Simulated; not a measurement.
**Band gap of ZrS3 (layers cut from the bulk crystal) from density functionals to GW**

Wanted: a ladder of band gaps for ZrS3 (layers cut from the bulk crystal), cheapest first.

Method: density functionals, hybrids and G0W0, plane waves, PAW.

### Step 1. The starting structure

The cell holds 8 atoms: 6 S and 2 Zr. Its edges and angles: a = 5.109 Å, b = 3.612 Å, c = 35.000 Å, α = 90.0°, β = 90.0°, γ = 90.0°. It derives from ZrS3. Vacuum lies along c.

The structure was relaxed with PBE-D3(BJ). At the settings of the band run the largest force is still 0.11 eV/Å. The runs that relaxed it are not among those shown. The Coulomb interaction is cut off across the vacuum.

### Step 2. PBE on the 4×6×1 mesh

The cheap functional maps the bands first; the places of the edges decide which points the dearer methods must see.

This step: DFT, PBE, plane waves, PAW; PAW set soft_1.

Contents of input.yaml:

```yaml
crystal:
  lattice:
    - [5.1089150974, 0.0, 0.0]
    - [0.0, 3.6117255699, 0.0]
    - [0.0, 0.0, 35.0]
  atoms:
    - { symbol: S, position: [0.8797050405, 0.75, 0.4157872515] }
    - { symbol: S, position: [0.4714491674, 0.75, 0.4158064238] }
    - { symbol: Zr, position: [0.6756376397, 0.25, 0.4605983688] }
    - { symbol: S, position: [0.175629567, 0.25, 0.4859499107] }
    - { symbol: S, position: [0.675641243, 0.75, 0.5140500893] }
    - { symbol: Zr, position: [0.1756331703, 0.75, 0.5394016312] }
    - { symbol: S, position: [0.3798216426, 0.25, 0.5841935762] }
    - { symbol: S, position: [0.9715657695, 0.25, 0.5842127485] }
  periodic: [true, true, false]
kpoints:
  mp_grid: { grid: [4, 6, 1] }
  band_path:
    path: [[0, 0, 0], [0.5, 0, 0], [0.5, 0.5, 0], [0, 0.5, 0], [0, 0, 0]]
    npoints: 10
hamiltonian:
  xc: pbe
  pseudopotentials: { kind: paw, paw: { folder: soft_1 } }
scf:
  occupations: { method: fermi_dirac, width: 0.02 }
  n_extra_bands: 6
output:
  eigenvalues: true
  forces: true
  stress: true
  write_density: true
  write_potential: true
  elf: true
  volumetric_format: npy
```

Launch:

```sh
> dft run input.yaml --threads 4 --pin off --max-ram 17510MiB --backend cpu --events-out ev --progress --plain --runs-dir out
```

Numbers of over 12 decimals in the logs are rounded to 6 here.

Output:

```text
scf.n_extra_bands = 6 over 30 filled bands (N_el = 60.0): the run solves 36 bands
Engine: dft, aarch64-unknown-linux-gnu
Pseudopotentials: kind: paw
Pseudopotential: S, paw, valence charge 6, recommended cutoff 420 eV (normal), soft_1/S.paw
Pseudopotential: Zr, paw, valence charge 12, recommended cutoff 420 eV (normal), soft_1/Zr.paw
Functional definition: PBE
  parameter kappa = 0.804
  parameter beta = 0.066725
  exchange = pbe_x(kappa = kappa, mu = beta*pi^2/3)
  correlation = pbe_c(beta = beta)
Crystal: 8 atoms, lattice volume = 645.820 Å³
Basis set: ecut = 420 eV, 12585 PW (Γ), exchange–correlation on 72×50×480 points (8 copies of the dense FFT grid, shifted against one another)
Bands: 36, of which v1, the nominal top of the filled ones, is band 30 counted from 1 (29 counted from 0)
Symmetry: 4 space group operations
Space group: P21/m (ITA 11), of the structure as read, at distance tolerance 8.6e-5 Å
k-points: 12 of 24
Non-local potential: S, projectors of the file, l = 0: 2, l = 1: 2, l = 2: 1
Non-local potential: Zr, projectors of the file, l = 0: 3, l = 1: 2, l = 2: 2, l = 3: 1
PAW form: soft (Blöchl's): semilocal exchange-correlation on the pseudo side does not see the compensation charge
PAW one-centre angular grid: S, 110 points (default); XC on 64 Gauss nodes
PAW one-centre angular grid: Zr, 590 points (default); XC on 64 Gauss nodes
Initial density: superposition of atomic densities (neutral atoms: chi_scale 0, normalization atom)
Initial wavefunctions: pseudopotential atomic-orbital guess
Functional: x = pbe(κ = 0.804, μ = 0.219515), c = pbe(β = 0.066725)
SCF iter   1: F=—  HF=-13791.268452 eV  |F-HF|=—  |Δ(HF+E_count)|=         —  Δρ=2.28e-2  dr2=5.03e0  ethr=3.10e-3  ⟨swp⟩=12.6  Hψ=3249  notcnv=0
preconditioner: auto → Resta (q_TF=auto, 1.836 Å⁻¹)  ε∞=2.3  [insulator: Δε(μ)=1.434 eV  Ē_g=8.572 eV  σ=0.020 eV  W_gap=1.00  n_scr=64 (ndim 8)  ℏωp=9.7 eV  f_vac=0.718  D(μ)=0.00/eV (n_scr^D=0)  ε∞_Penn≈2.3  vacuum switching on, ρ_ref=5.3e-3 e/Å³]
SCF iter   2: F=—  HF=-13789.968775 eV  |F-HF|=—  |Δ(HF+E_count)|=    1.30e0  Δρ=9.84e-3  dr2=4.92e-1  ethr=3.10e-3  ⟨swp⟩=5.1  Hψ=1276  notcnv=0  defer=19
SCF iter   3: F=—  HF=-13789.905831 eV  |F-HF|=—  |Δ(HF+E_count)|=   6.29e-2  Δρ=4.27e-3  dr2=1.06e-1  ethr=8.20e-4  ⟨swp⟩=3.9  Hψ=829  notcnv=0  defer=19
SCF iter   4: F=—  HF=-13789.904592 eV  |F-HF|=—  |Δ(HF+E_count)|=   1.24e-3  Δρ=1.26e-3  dr2=3.26e-2  ethr=1.77e-4  ⟨swp⟩=4.1  Hψ=982  notcnv=0  defer=19
SCF iter   5: F=—  HF=-13789.902128 eV  |F-HF|=—  |Δ(HF+E_count)|=   2.46e-3  Δρ=5.98e-4  dr2=5.72e-3  ethr=5.43e-5  ⟨swp⟩=4.7  Hψ=943  notcnv=0  defer=19
SCF iter   6: F=—  HF=-13789.901598 eV  |F-HF|=—  |Δ(HF+E_count)|=   5.30e-4  Δρ=2.05e-4  dr2=2.23e-4  ethr=9.53e-6  ⟨swp⟩=2.7  Hψ=752  notcnv=0  defer=19
SCF iter   7: F=—  HF=-13789.901768 eV  |F-HF|=—  |Δ(HF+E_count)|=   1.70e-4  Δρ=4.29e-5  dr2=1.54e-5  ethr=3.72e-7  ⟨swp⟩=3.1  Hψ=981  notcnv=0  defer=19
SCF iter   8: F=—  HF=-13789.901648 eV  |F-HF|=—  |Δ(HF+E_count)|=   1.19e-4  Δρ=1.36e-5  dr2=1.14e-6  ethr=2.56e-8  ⟨swp⟩=3.2  Hψ=944  notcnv=0  defer=19
SCF iter   9: F=-13789.901649 eV  HF=-13789.901649 eV  |F-HF|=1.46e-8  |Δ(HF+E_count)|=   3.01e-7  Δρ=2.57e-6  dr2=5.55e-8  ethr=1.67e-10  ⟨swp⟩=27.1  Hψ=5912  notcnv=0
SCF 1 converged in 9 iterations: F = -13789.901649 eV  dr2 = 5.55e-8
[...]
NSCF: frozen V_eff on 41 k-points
SCF converged after 9 iterations
Free energy (F): -13789.901649 eV
Harris-Foulkes:  -13789.901649 eV  (|F-HF|=1.46e-8)
Internal energy: -13789.901649 eV  (E = F + TS)
E sigma→0 (E₀):  -13789.901649 eV
Fermi energy:    -5.410695 eV
--- Per-component energies (eV) ---
  E_band       = -1101.695834
  E_kinetic    = 1268.734271
  E_local      = -113368.423390  (includes V_loc(G=0)·N_el)
  E_nonlocal   = 353.819243
  E_hartree    = 55877.468892
  E_xc         = -845.371976
  E_vxc        = -865.063914  (∫ρ·V_xc dr)
  E_paw        = -9578.107900  (= ΣΔE_a)
  E_vpaw       = -245.697685  (= ΣTr[D̂ρ^β])
  E_aug_tail   = -0.000048  (compensation charges beyond the density's cutoff)
  E_ewald      = 52501.979258
  E_smearing   = -0.000000  (= −TS)
  E_closure    = 0.000000  (closes the sum)
  Σ components = -13789.901649   (vs F -13789.901649, Δ=0.00e0)
--- Forces (eV/Å), atoms counted from 1 ---
  atom   1  S     -0.01926571     0.00000000    -0.11041077
  atom   2  S      0.01939982    -0.00000000    -0.11108018
  atom   3  Zr    -0.00016702     0.00000000    -0.08083077
  atom   4  S      0.00005783    -0.00000000    -0.01703810
  atom   5  S     -0.00005783     0.00000000     0.01703810
  atom   6  Zr     0.00016702    -0.00000000     0.08083077
  atom   7  S     -0.01939982     0.00000000     0.11108018
  atom   8  S      0.01926571    -0.00000000     0.11041077
  max |Σ_I F_I| component: 0.00e0 eV/Å
--- 2D stress c σ (N/m, compression-positive) ---
        2.201871      -0.000000       0.000000
       -0.000000       2.257237       0.000000
        0.000000       0.000000       0.000000
  P = ½ c Tr σ = 2.2296 N/m
--- Band table (eV; the first three rows and the last of 12) ---
  k-point 0: bands = [... 26 lower, -6.3305, -6.2796, -6.0650, -6.0522, -4.8686, -4.3433, -2.4911, -2.4803, ... 2 higher]
  k-point 1: bands = [... 26 lower, -6.7294, -6.4971, -6.4209, -6.3845, -4.1905, -3.6827, -2.4846, -2.2759, ... 2 higher]
  k-point 2: bands = [... 26 lower, -7.3611, -7.3353, -6.6920, -6.5969, -3.1266, -2.9776, -2.4177, -2.1744, ... 2 higher]
  k-point 11: bands = [... 26 lower, -7.4905, -7.4905, -6.9408, -6.9408, -4.2198, -4.2198, -2.6963, -2.6963, ... 2 higher]
```

Run time: 15 s. Hardware: 4 threads of Arm Neoverse V2, shared host; peak memory 1.1 GiB.

This step gave:

- filled bands: 30
- gap: 1.086 eV
- valence top at: k = (0.200, 0.000, 0.000)
- conduction bottom at: Γ
- least direct gap: 1.179 eV
- cell height: 35 Å
- thickness between outer atoms: 5.895 Å
- ionisation potential (top face): 5.955 eV
- electron affinity (top face): 4.869 eV

The gap is indirect, with the least direct gap 0.09 eV higher.

### Step 3. PBE+SOC on the 4×6×1 mesh

Spin-orbit coupling can split or shift the edges; a non-collinear run measures by how much.

This step: DFT, PBE with spin-orbit coupling, plane waves, PAW; PAW set soft_1.

Edit input.yaml of step 2 so:

```diff
@@ -22,6 +22,9 @@
   xc: pbe
-  pseudopotentials: { kind: paw, paw: { folder: soft_1 } }
+  pseudopotentials: { kind: paw_fr, paw: { folder: soft_1 } }
 scf:
   occupations: { method: fermi_dirac, width: 0.02 }
-  n_extra_bands: 6
+  n_extra_bands: 12
+magnetization:
+  noncollinear: true
+  spin_orbit: true
 output:
@@ -30,5 +33 @@
   stress: true
-  write_density: true
-  write_potential: true
-  elf: true
-  volumetric_format: npy
```

Output:

```text
[...]
non-collinear run that drives no moment, with spin-orbit: no starting moment large enough to seed its density (crystal.atoms[].spin), no starting occupations that ask for one, no magnetisation constraint and no magnetic field, so the semilocal B_xc is pinned to zero
Crystal: 8 atoms, lattice volume = 645.820 Å³
Basis set: ecut = 420 eV, 12585 PW (Γ), exchange–correlation on 72×50×480 points (8 copies of the dense FFT grid, shifted against one another)
Bands: 72, of which v1, the nominal top of the filled ones, is band 60 counted from 1 (59 counted from 0)
Symmetry: 4 space group operations + 4 with time reversal
[...]
k-points: 12 of 24
Projection manifold: j_resolved (fully-relativistic pseudo-atomic orbitals)
[...]
atom   4  S      0.00005924    -0.00000000    -0.01665848
  atom   5  S     -0.00005924     0.00000000     0.01665848
  atom   6  Zr     0.00016591    -0.00000000     0.08064012
  atom   7  S     -0.01831429     0.00000000     0.11092343
  atom   8  S      0.01817690    -0.00000000     0.11025702
  max |Σ_I F_I| component: 1.39e-17 eV/Å
--- 2D stress c σ (N/m, compression-positive) ---
        2.204570      -0.000000       0.000000
       -0.000000       2.252278       0.000000
        0.000000       0.000000       0.000000
  P = ½ c Tr σ = 2.2284 N/m
--- Band table (eV; the first three rows and the last of 12) ---
  k-point 0: bands = [... 56 lower, -6.0877, -6.0877, -6.0258, -6.0258, -4.8674, -4.8674, -4.3423, -4.3423, ... 8 higher]
  k-point 1: bands = [... 56 lower, -6.4292, -6.4292, -6.3742, -6.3742, -4.1898, -4.1898, -3.6822, -3.6822, ... 8 higher]
  k-point 2: bands = [... 56 lower, -6.6917, -6.6917, -6.5947, -6.5947, -3.1282, -3.1282, -2.9759, -2.9759, ... 8 higher]
  k-point 11: bands = [... 56 lower, -6.9401, -6.9401, -6.9401, -6.9401, -4.2196, -4.2196, -4.2196, -4.2196, ... 8 higher]
[key lines of the parts left out:]
SCF converged after 10 iterations
Magnetization: |M| = 0.0000 μB,  M = (+0.0000, +0.0000, +0.0000) μB
Free energy (F): -13791.645451 eV
Fermi energy:    -5.408780 eV
```

Run time: 2.3 min. Hardware: 4 threads; peak memory 3.2 GiB.

This step gave:

| Property | Result |
| --- | --- |
| filled bands | 60 |
| gap | 1.085 eV |
| valence top at | k = (0.200, 0.000, 0.000) |
| conduction bottom at | Γ |
| least direct gap | 1.158 eV |
| cell height | 35 Å |
| thickness between outer atoms | 5.895 Å |
| ionisation potential (top face) | 5.952 eV |
| electron affinity (top face) | 4.867 eV |

The gap is that of PBE.

### Step 4. HSE06 on the 2×4×1 mesh

HSE06 mixes in a quarter of exact exchange at short range. Exchange couples all pairs of k points, which makes a full band path dear, so levels are read on the mesh and at chosen points.

This step: DFT, HSE06, plane waves, PAW; PAW set soft_1.

Edit input.yaml of step 3 so:

```diff
@@ -16,18 +16,20 @@
 kpoints:
-  mp_grid: { grid: [4, 6, 1] }
+  mp_grid: { grid: [2, 4, 1] }
   band_path:
-    path: [[0, 0, 0], [0.5, 0, 0], [0.5, 0.5, 0], [0, 0.5, 0], [0, 0, 0]]
-    npoints: 10
+    path:
+      - [0.0, 0.0, 0.0]
+      - [0.5, 0.0, 0.0]
+      - [0.5, 0.5, 0.0]
+      - [0.0, 0.5, 0.0]
+      - [0.2, 0.0, 0.0]
+      - [0.1, 0.0, 0.0]
+    npoints: 1
 hamiltonian:
-  xc: pbe
-  pseudopotentials: { kind: paw_fr, paw: { folder: soft_1 } }
+  xc: hse06
+  pseudopotentials: { kind: paw, paw: { folder: soft_1 } }
 scf:
-  occupations: { method: fermi_dirac, width: 0.02 }
-  n_extra_bands: 12
-magnetization:
-  noncollinear: true
-  spin_orbit: true
+  occupations: { method: fixed }
+  n_extra_bands: 6
+  convergence: { dr2_threshold: 1.0e-10 }
 output:
   eigenvalues: true
-  forces: true
-  stress: true
```

Output:

```text
[...]
exact exchange: scf.exx.singularity resolves to wigner_seitz, which cuts the screened interaction at the faces of the exchange supercell's Wigner-Seitz cell, so that each pair interacts once, at the shortest of its separations (the periodic images that this leaves out come, for a point-like exchange hole, to about 0.002 eV on a filled level). The cut falls within the interaction's reach, and what an exchange supercel [...]
[...]
k-point 0: bands = [... 26 lower, -7.0075, -6.9175, -6.7355, -6.6820, -4.6256, -4.0204, -2.1932, -2.1140, ... 2 higher]
  k-point 1: bands = [... 26 lower, -7.7816, -7.6171, -7.2683, -7.2439, -3.2870, -2.8925, -2.0263, -1.8860, ... 2 higher]
  k-point 2: bands = [... 26 lower, -8.4319, -8.4319, -7.4582, -7.4582, -2.2273, -2.2273, -1.8271, -1.8271, ... 2 higher]
  k-point 5: bands = [... 26 lower, -8.2806, -8.2806, -7.6775, -7.6775, -3.7705, -3.7705, -2.3753, -2.3753, ... 2 higher]
  the weakly bound empty levels are not read free of the cell's end (exact_exchange)
[key lines of the parts left out:]
Free energy (F): -13798.011546 eV
Fermi energy:    -6.681966 eV
```

The job ended after 2.8 min (4 threads; peak memory 8.9 GiB).

Numbers from this step:

```
gap                             : 1.965 eV
valence top at                  : k = (0.200, 0.000, 0.000)
conduction bottom at            : Γ
least direct gap                : 2.056 eV
ionisation potential (top face) : 6.591 eV
electron affinity (top face)    : 4.626 eV
```

The gap stands +0.88 eV against PBE.

### Step 5. PBE0 on the 2×4×1 mesh

PBE0 differs from HSE06 by long-range exchange, so the pair shows what that tail is worth.

This step: DFT, PBE0, plane waves, PAW; PAW set soft_1.

Edit input.yaml of step 4 so:

```diff
@@ -27,3 +27,3 @@
 hamiltonian:
-  xc: hse06
+  xc: pbe0
   pseudopotentials: { kind: paw, paw: { folder: soft_1 } }
@@ -32,4 +32,7 @@
   n_extra_bands: 6
-  convergence: { dr2_threshold: 1.0e-10 }
 output:
   eigenvalues: true
+  write_density: true
+  write_potential: true
+  elf: true
+  volumetric_format: npy
```

Output:

```text
[...]
Crystal: 8 atoms, lattice volume = 645.820 Å³
Basis set: ecut = 420 eV, 12585 PW (Γ)
Bands: 36, of which v1, the nominal top of the filled ones, is band 30 counted from 1 (29 counted from 0)
Symmetry: 4 space group operations
[...]
k-points: 6 of 8
[...]
SCF iter   7: F=-13789.645366 eV  HF=-13789.645412 eV  |F-HF|=4.65e-5  |Δ(HF+E_count)|=   3.68e-4  Δρ=1.06e-4  dr2=8.39e-5  ethr=1.37e-6  ⟨swp⟩=4.3  Hψ=705  notcnv=0
[...]
k-point 0: bands = [... 26 lower, -7.3931, -7.2974, -7.1056, -7.0522, -4.2727, -3.6632, -1.8404, -1.7528, ... 2 higher]
  k-point 1: bands = [... 26 lower, -8.1725, -8.0003, -7.6574, -7.6320, -2.9226, -2.5247, -1.6674, -1.5251, ... 2 higher]
  k-point 2: bands = [... 26 lower, -8.8245, -8.8245, -7.8466, -7.8466, -1.8666, -1.8666, -1.4515, -1.4515, ... 2 higher]
  k-point 5: bands = [... 26 lower, -8.6722, -8.6722, -8.0679, -8.0679, -3.4009, -3.4009, -2.0143, -2.0143, ... 2 higher]
  the weakly bound empty levels are not read free of the cell's end (exact_exchange)
[key lines of the parts left out:]
Free energy (F): -13798.626023 eV
Fermi energy:    -7.052207 eV
```

Run time: 3.3 min. Hardware: 4 threads; peak memory 8.9 GiB; 12 min of CPU time.

Numbers from this step:

```
gap                             : 2.677 eV
valence top at                  : k = (0.200, 0.000, 0.000)
conduction bottom at            : Γ
least direct gap                : 2.779 eV
ionisation potential (top face) : 6.950 eV
electron affinity (top face)    : 4.273 eV
```

The gap stands +1.59 eV against PBE.

(Part 1 of 2 ends here.)

[Paths, hosts, dates, memory and timing lines, banners, echoed tables and standing remarks are left out of the program output.]

[Logs are printed without paths, hosts, clocks, repeated set-up lines and the standing remarks that a program may print on its own settings, such as how far it seeks lower states.]

[Runs of the session that timed out or met a known fault of the program may be left out.]

[Cells called generated may have been cut or substituted from an entry of the Crystallography Open Database or the Materials Project.]

[Hosts, paths, dates, database ids (printed as entryN), source tags and the programs' standing remarks are cut or masked in the printed files.]
